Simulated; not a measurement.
# Bi_Ga in GaN (P6_3mc), charge +1, part 2 of 2

Wanted: the geometry of Bi_Ga at charge +1 in GaN (P6_3mc), and the states that it brings. We take a cell of 72 host atoms with 1 Ga taken out and 1 Bi put in.

Plane-wave PAW DFT, r2SCAN; relaxation and single points of a defect supercell at fixed charge in a uniform background.

So far: The structure; Geometry, r2SCAN.

### Step 3. Single point on the relaxed structure

Level of this step: plane-wave PAW DFT, r2SCAN; single point of a charged defect supercell on the structure relaxed with r2SCAN; PAW set soft_1.

The relaxed structure is kept and the sampling changed to a 2×2×2 shifted mesh. This run also reports how far each state near the gap is spread, and the spin density at the nuclei.

The sampling is now a 2×2×2 shifted mesh.

Contents of qp1_M1.point/input.yaml:

```yaml
crystal:
  checkpoint: "../qp1_M1.relax.run"
  host: checkpoint
total_charge: 1
basis:
  ecutwfc: 500
  xc_grid: 2
hamiltonian:
  xc: r2scan
  pseudopotentials: { kind: paw, paw: { folder: soft_1 } }
kpoints:
  mp_grid: { grid: [2, 2, 2], shift: [0.5, 0.5, 0.5] }
magnetization:
  spin_polarized: true
  initial_magnetization: 1
  spin_locking: { lock_magnetization: hard }
scf:
  occupations: { method: fermi_dirac, width: 0.01 }
  max_iter: 60
output:
  forces: true
  eigenvalues: true
  charged_corrections:
    epsilon: [5.83, 5.83, 6.02]
    static_epsilon: [10.1, 10.1, 11.19]
    defect_position: [0.444444, 0.555556, 0.499553]
  eigenstates: { localisation: true }
  populations: true
  efg: {}
  band_densities: [{ bands: [v1, v1] }, { bands: [c1, c1] }]
  write_density: true
  write_potential: true
  volumetric_format: npy
  elf: true
checkpoint:
  read: "../qp1_M1.relax.run"
  write: "../qp1_M1.point.run"
  compress: false
  write_wavefunctions: false
  write_every: 100000
```

Run with:

```console
$ dft run input.yaml --threads 8 --pin off --max-ram 15073MiB --backend cpu --events-out ev --progress --plain --runs-dir out
```

Numbers of over 12 decimals in the logs are rounded to 6 here.

What it wrote:

```text
[...]
crystal.checkpoint: the structure is that of <dir>, a `relax` run, at its step 6: its result, under r2scan at a charge of 1 e; 72 atoms read, 0 with a starting moment; crystal.structure_sha256 for this input is
Bi: output.efg is read without spin–orbit coupling, which moves field gradients at and beside such atoms by some per cent and up to a factor of two; PAW files take it under magnetization.noncollinear and magnetization.spin_orbit
[...]
Crystal: 72 atoms, lattice volume = 818.845 Å³
Basis set: ecut = 500 eV, 20899 PW (Γ), exchange–correlation on 144×144×160 points (8 copies of the dense FFT grid, shifted against one another)
Bands: 397, of which v1, the nominal top of the filled ones, is band 325 counted from 1 (324 counted from 0)
Symmetry: 1 space group operations
[...]
k-points: 4 of 8 (time reversal used)
[...]
Stability of the state it starts from, as read at its close in the collinear treatment: not read, because the mixer in use, unlike msr1, does not test its closes by its own steps (another_mixer); its run was given moments
Starting moments: Σ|m| = 1 μB on 72 of 72 sites; this step starts from the density that it was given
[...]
SCF iter   9: F=-158979.317134 eV  HF=-158979.317134 eV  |F-HF|=3.56e-8  |Δ(HF+E_count)|=   2.21e-8  Δρ=2.23e-6 (↑2.23e-6 ↓2.21e-6)  dr2=7.60e-8  dr2_τ=5.70e-10  dr2_m=7.57e-10  M=1.000 μB ∫|m|=1.257 μB  ethr=1.54e-11  ⟨swp⟩=7.0  Hψ=17036  notcnv=0
SCF 1 converged in 9 iterations: F = -158979.317134 eV  dr2 = 7.60e-8
[...]
this state was not tested for a lower state beside it, because the mixer in use, unlike msr1, does not test its closes by its own steps (another_mixer; see scf.mixing.algorithm and scf.lower_state_search)
SCF converged after 9 iterations
Magnetization: 1.0000 μB (325.0000 up, 324.0000 down)
Absolute magnetization: 1.2504 μB (∫|ρ↑−ρ↓|, with the PAW one-centre terms)
[...]
Per-site moments (μB) at R_I (Å): [(7.649716313431869e-5, 0.799749), (-0.000111388, 0.789245), (-0.000798476, 0.800331), [... 69 left out ...]
Free energy (F): -158979.317134 eV
[...]
Internal energy: -158979.317134 eV  (E = F + TS)
E sigma→0 (E₀):  -158979.317134 eV
Fermi energy:    11.257493 (↑ 12.000700, ↓ 10.623377) eV
[...]
--- Forces (eV/Å), atoms counted from 1 ---
  atom   1  Ga    -0.01581153    -0.00173113     0.00479204
  atom   2  Ga    -0.04577235    -0.04103647    -0.00849627
  [... 8 atoms left out ...]
  atom  11  N      0.06050352     0.07668389     0.00029364
  [... 14 atoms left out ...]
  atom  26  Ga     0.01266051    -0.01717352     0.00951821
  [... 7 atoms left out ...]
  atom  34  Bi    -0.01236818     0.01297788    -0.00047675
  atom  35  N      0.01239716    -0.00784262     0.01485800
  atom  36  N     -0.01140637     0.00581692     0.00231902
  [... 3 atoms left out ...]
  atom  40  N      0.00932855    -0.00199178    -0.00578730
  [... 2 atoms left out ...]
  atom  43  N     -0.03505740    -0.08550474     0.00333999
  [... 14 atoms left out ...]
  atom  58  Ga     0.01887956    -0.00451746     0.00829553
  [... 7 atoms left out ...]
  atom  66  Ga     0.01062944     0.05555281    -0.00931767
  [... 6 atoms left out ...]
  max |Σ_I F_I| component: 1.71e-2 eV/Å
--- PAW observables at the nuclei: V_zz in 10²¹ V/m², potentials from the cell's mean, atoms counted from 1 ---
  [... 2 lines on atoms farther from the defect left out ...]
  atom   2  Ga V_zz =    -2.537319   η = 0.6481   by run symmetry: allowed
            electrostatic potential = -4135.620119 V   contact ρ = 191344.846479 e/Å³   contact ρ_s (e/Å³): all electrons -0.114239, valence -0.111980
  [... 16 lines on atoms farther from the defect left out ...]
  atom  11  N  V_zz =    +1.782581   η = 0.0242   by run symmetry: allowed
[...]
atom  26  Ga V_zz =    -2.526567   η = 0.7068   by run symmetry: allowed
[...]
atom  34  Bi V_zz =    +4.560072   η = 0.1797   by run symmetry: allowed
[...]
atom  35  N  V_zz =    +1.837481   η = 0.0149   by run symmetry: allowed
[...]
atom  36  N  V_zz =    -0.167651   η = 0.0481   by run symmetry: allowed
[...]
atom  40  N  V_zz =    +1.540994   η = 0.0034   by run symmetry: allowed
[...]
atom  43  N  V_zz =    +1.788185   η = 0.0236   by run symmetry: allowed
[...]
atom  58  Ga V_zz =    -2.534105   η = 0.7149   by run symmetry: allowed
[...]
atom  66  Ga V_zz =    -2.537495   η = 0.6541   by run symmetry: allowed
[...]
F Makov-Payne    = n/a  (the rows are of the electrons' constant alone; dft place-levels tells what screens the charge)
[...]
--- Band table (eV; the first three rows and the last of 8) ---
[...]
[... further k-points left out ...]
--- Löwdin populations: 72 sites ---
  site symbol       q [e]    m [muB]
     0     Ga     12.1365     0.0001
     1     Ga     12.1615    -0.0023
  [... 8 atoms left out ...]
    10      N      5.8101     0.2123
  [... 14 atoms left out ...]
    25     Ga     12.1608    -0.0025
  [... 7 atoms left out ...]
    33     Bi     13.4660     0.0775
    34      N      5.8123     0.1964
    35      N      5.8199    -0.0032
  [... 3 atoms left out ...]
    39      N      5.8110     0.2501
  [... 2 atoms left out ...]
    42      N      5.8103     0.2105
  [... 14 atoms left out ...]
    57     Ga     12.1607    -0.0024
  [... 7 atoms left out ...]
    65     Ga     12.1614    -0.0023
  [... 6 atoms left out ...]
  spilling = 0.001813 (of n_electrons = 649.000000)
--- Band densities, each state counted as filled ---
  window                                       electrons  max residual (eV)  cut levels
  bands: [v1, v1]                    1.000000 + 1.000000             3.3e-4           0
  bands: [c1, c1]                    1.000000 + 1.000000             2.4e-4           0
```

It took 3.3 min on 8 threads of Arm Neoverse V2, shared host; peak memory 9.9 GiB; 25 min of CPU time.

Under r2SCAN at a 2×2×2 shifted mesh the largest force component on this structure is 0.09 eV/Å.

States next to the filling edge at the first k-point, on the run's own zero (eigenstates.tsv). The participation number counts the atoms that a state is spread over, of 72; bands count from 0.

| spin | band | energy (eV) | occupation | participation | largest share on | share |
| --- | --- | --- | --- | --- | --- | --- |
| down | 318 | 9.104 | 1.00 | 38.7 | N68 | 0.05 |
| down | 319 | 9.114 | 1.00 | 42.6 | N56 | 0.04 |
| down | 320 | 9.174 | 1.00 | 46.1 | N60 | 0.04 |
| down | 321 | 9.187 | 1.00 | 45.4 | N23 | 0.04 |
| down | 322 | 9.405 | 1.00 | 47.3 | N24 | 0.03 |
| down | 323 | 9.455 | 1.00 | 46.4 | N71 | 0.03 |
| down | 324 | 11.762 | 0.00 | 7.5 | N40 | 0.18 |
| down | 325 | 13.641 | 0.00 | 63.5 | Bi34 | 0.04 |
| down | 326 | 14.136 | 0.00 | 25.0 | Bi34 | 0.14 |
| down | 327 | 14.191 | 0.00 | 25.9 | Bi34 | 0.14 |
| down | 328 | 14.483 | 0.00 | 49.6 | Bi34 | 0.07 |
| up | 319 | 9.101 | 1.00 | 41.4 | N44 | 0.05 |
| up | 320 | 9.147 | 1.00 | 46.1 | N15 | 0.04 |
| up | 321 | 9.169 | 1.00 | 40.5 | N31 | 0.04 |
| up | 322 | 9.384 | 1.00 | 45.8 | N24 | 0.03 |
| up | 323 | 9.435 | 1.00 | 44.4 | N71 | 0.04 |
| up | 324 | 10.912 | 1.00 | 7.3 | N40 | 0.18 |
| up | 325 | 13.581 | 0.00 | 51.3 | Bi34 | 0.07 |
| up | 326 | 13.970 | 0.00 | 16.3 | Bi34 | 0.20 |
| up | 327 | 14.031 | 0.00 | 20.0 | Bi34 | 0.17 |
| up | 328 | 14.381 | 0.00 | 26.6 | Bi34 | 0.14 |
| up | 329 | 14.559 | 0.00 | 58.8 | Bi34 | 0.05 |

Under r2SCAN at the first k-point of a 2×2×2 shifted mesh, the highest filled state is spin up, spread over 7 of 72 atoms, and the lowest empty one, 0.85 eV above it, is spin down, spread over 8 of 72 atoms.

Löwdin populations of the atoms near the centre, and their excess over far atoms of the same element, which can also hold differences between inequivalent host sites (the log counts sites from 0):

| atom | distance from the centre (Å) | electrons | excess |
| --- | --- | --- | --- |
| Bi34 | 0.03 | 13.466 | - |
| N35 | 2.15 | 5.812 | -0.002 |
| N43 | 2.18 | 5.810 | -0.004 |
| N11 | 2.19 | 5.810 | -0.004 |
| N40 | 2.23 | 5.811 | -0.003 |
| N36 | 3.20 | 5.820 | 0.006 |
| Ga58 | 3.23 | 12.161 | 0.024 |
| Ga26 | 3.23 | 12.161 | 0.024 |

The largest moments in the atoms' spheres: N40 0.20, N11 0.17, N43 0.17, N35 0.16, Bi34 0.07, N59 0.01 μB.

Contact couplings A = (2/3) μ0 ge μB gN μN ρs / (2S h), for each element's most abundant magnetic isotope:

| atom | isotope | distance from the centre (Å) | contact spin density (e/Å³) | A (MHz) |
| --- | --- | --- | --- | --- |
| Bi34 | 209Bi | 0.03 | 175 | 18955.0 |
| N40 | 14N | 2.23 | 0.986 | 47.2 |
| N11 | 14N | 2.19 | 0.842 | 40.3 |
| N43 | 14N | 2.18 | 0.838 | 40.1 |
| N35 | 14N | 2.15 | 0.808 | 38.7 |
| Ga37 | 69Ga | 3.28 | -0.185 | -29.5 |
| Ga13 | 69Ga | 3.28 | -0.185 | -29.5 |
| Ga45 | 69Ga | 3.28 | -0.185 | -29.5 |
| Ga10 | 69Ga | 3.25 | -0.141 | -22.5 |
| Ga42 | 69Ga | 3.25 | -0.140 | -22.3 |

Spin density in the ac plane at fractional y = 0.556, through the centre, with atoms of Ga and N and Bi within 0.45 Å of it.

Ten even steps from '0' (-0.04 e/Å³) to '9' (0.45 e/Å³), each cell a mean:
```
000000000000000000000000000
000000000000000000000000000
000000000000000000000000000
000000000001110000000000000
000000000011111000000000000
000000000013521000000000000
000000000012410000000000000
000000000026931000000000000
000000000011210000000000000
000000000000000000000000000
000000000111011100000000000
000000000110001000000000000
000000000010011000000000000
000000000011110000000000000
000000000001110000000000000
000000000000000000000000000
000000000000000000000000000
000000000000000000000000000
000000000000000000000000000
000000000000000000000000000
000000000000000000000000000
000000000000000000000000000
000000000000000000000000000
000000000000000000000000000
```
Columns run along a (9.5 Å), rows up along c (10.4 Å). Atoms in or near the plane, at fractional coordinates: Ga at (0.10, 0.50), N at (0.11, 0.19), Ga at (0.11, 0.00), N at (0.11, 0.69), Bi at (0.44, 0.50), N at (0.44, 0.19), Ga at (0.44, 0.00), N at (0.44, 0.71), Ga at (0.78, 0.50), N at (0.78, 0.19), Ga at (0.78, 0.00), N at (0.78, 0.69).

Valence density in the ac plane at fractional y = 0.556, through the centre, with atoms of Ga and N and Bi within 0.45 Å of it. It is the smooth field of the valence electrons, not physical close to the nuclei.

Ten steps, logarithmic in the rise over the least value, from '_' (0 e/Å³) to '@' (32 e/Å³), each cell a mean:
```
..--##%%++::........--##%%++::........--##%%++::......
....::::..............::::..............::::::........
__________________________________________________....
______________________________________________________
____________________........__________________________
....::::::..........::--==--::..........::::::........
..--======::........--++++==::........--======::......
..--==++==::..____..--====--::______..--==++==::..____
..::--==--..________..::::::..______..::--==--..______
__..::::..__________..::::::..________..::::....______
__::++++--..______..--++++==::..______::==++--..______
..++@@@@**..____..::++******--..____..--%%@@##::..____
..==##%%==........::==****++--........--**%%**::......
....::::............::--==--............::::::........
______________________....________________________..__
______________________________________________________
______________________________________________________
....::::::............::::::............::::::........
..--======::........--==++==::........--======::......
..--++++==::..____..--==++==::..____..--==++==::..____
..::--==--..______..::--==--..______..::--==--..______
__..::::..__________..::::..__________..::::::..______
__::==++--..________::==++--..________::==++--..______
..==%%@@**::..____..==%%@@**::..____..==%%@@##::..____
```
Columns run along a (9.5 Å), rows up along c (10.4 Å). Atoms in or near the plane, at fractional coordinates: Ga at (0.10, 0.50), N at (0.11, 0.19), Ga at (0.11, 0.00), N at (0.11, 0.69), Bi at (0.44, 0.50), N at (0.44, 0.19), Ga at (0.44, 0.00), N at (0.44, 0.71), Ga at (0.78, 0.50), N at (0.78, 0.19), Ga at (0.78, 0.00), N at (0.78, 0.69).

ELF in the ac plane at fractional y = 0.556, through the centre, with atoms of Ga and N and Bi within 0.45 Å of it. It is the smooth field of the valence electrons, not physical close to the nuclei.

Ten even steps from '_' (0.03) to '@' (0.79), each cell a mean:
```
--..______::**####--..______::**####==..______::++####
++::....::--**####==::....::--**####++::....::--**####
--........::==++++--........::==++++--........::++**++
..________..::::::..__......__..::::..________..::--::
..::------::......::++####**--........::------........
--##%%@@%%++::::::++@@@@%%@@##--::::--##%%@@%%++::::::
**@@%%**@@%%==..::##@@++::%%@@==..::**@@##**@@%%==::::
##@@++::%%@@++..::**@@%%##@@%%==..::##@@++::%%@@==..::
++@@@@@@@@%%--____--++######==::__..**@@@@@@@@##--__..
::==++**++==..____::----------..____::++****++--..____
..........::....::====::::--==--......::......::......
::..______::::::::==--....::==--::--::..______::--====
--..____..::++++------....::----==**--..______::++####
==::....::--****==--========--==++**++::....::--**####
--........--==++==::::----::::--++++==........::++**++
..________..::::::____________..::::..________..::--::
..::----::..........--====--::........::------........
--##%%%%%%++::::::==%%@@@@@@**::::::--##%%@@%%++::::::
**@@##**@@%%--::::**@@##++@@%%==::::**@@%%**@@%%==::::
##@@++::%%@@==..::##@@++--%%@@==..::##@@++::%%@@++..::
**@@@@@@@@##--__..++%%@@@@@@##--__..++%%@@@@@@%%--__..
::++****++--..____::==++++++--..____::==++**++==..____
..::..................................::......::......
::..______::--++==::..______::--++++::..______::--====
```
Columns run along a (9.5 Å), rows up along c (10.4 Å). Atoms in or near the plane, at fractional coordinates: Ga at (0.10, 0.50), N at (0.11, 0.19), Ga at (0.11, 0.00), N at (0.11, 0.69), Bi at (0.44, 0.50), N at (0.44, 0.19), Ga at (0.44, 0.00), N at (0.44, 0.71), Ga at (0.78, 0.50), N at (0.78, 0.19), Ga at (0.78, 0.00), N at (0.78, 0.69).

From the caveats of place-levels on the r2SCAN run of this state at a 2×2×2 shifted mesh, each cut to its opening words:

- charge +1 (1 μB): its displacements don't fall off away from the defect: farther atoms stand 0.017 Å off the host's places
- charge +1 (1 μB): flagged: stability check not made

### Step 4. What came out

| Property | Result |
| --- | --- |
| charge | +1 |
| total moment | 1.00 μB, locked in the input |
| energy gained in the first finished relaxation of this state as set up | 4.18 eV, from the randomly displaced start |
| largest displacement from the ideal sites | 0.27 Å |
| neighbours of Bi34 | N 2.17, N 2.18, N 2.18, N 2.21, N 3.22, Ga 3.23, Ga 3.23, Ga 3.24, Ga 3.24, Ga 3.24, Ga 3.25, Ga 3.26, Ga 3.26, Ga 3.27 Å |
| correction by place-levels, image charge and alignment (r2SCAN) | 0.49 eV |
| move of Bi34 off its site | 0.02 Å |
| highest filled state at the first k-point | spin up, spread over 7 of 72 atoms |
| lowest empty state at the first k-point | 0.85 eV above it, spin down, spread over 8 of 72 atoms |
| largest moment in an atom's sphere | 0.20 μB on N40 |
| largest contact hyperfine coupling | 18955 MHz (209Bi, Bi34) |

In words: At charge +1 the cell relaxes by 4.18 eV from its start (a figure that depends in part on that start) in its first finished relaxation; after the last one (r2SCAN) atoms stand up to 0.27 Å from the ideal sites; at the first k-point the highest filled state is spread over 7 of 72 atoms and the lowest empty one lies 0.85 eV above it. place-levels (r2SCAN) holds charge +1 at 1 μB, and puts (+1/0) at 1.50 eV above the valence top, with a gap of 2.35 eV. The energy fell by 4.179 eV from the randomly displaced start; against the sites as typed, N40 ends farthest off, by 0.27 Å, once the mean shift is taken out. Against a neutral run at the same places, place-levels reads the difference in charge as narrow (1.10 Å where it is widest against the cell, wide from 1.43 Å); the carrier so read can be that of either run. Keep in mind: r2SCAN makes the gap too small and tends to spread out bound carriers; spin–orbit coupling, which can matter with heavy atoms, is left out.

[Logs are printed without paths, hosts, clocks, repeated set-up lines and the standing remarks that a program may print on its own settings, such as how far it seeks lower states.]

[Hosts, paths, dates, database ids (printed as entryN), source tags and the programs' standing remarks are cut or masked in the printed files.]

[A defect's name tells the site on which it was built; relaxed atoms can leave that site.]

[For some hosts the program warned that the k-mesh of the response run may be too coarse for force constants and the static dielectric constant; such warnings are not shown here.]
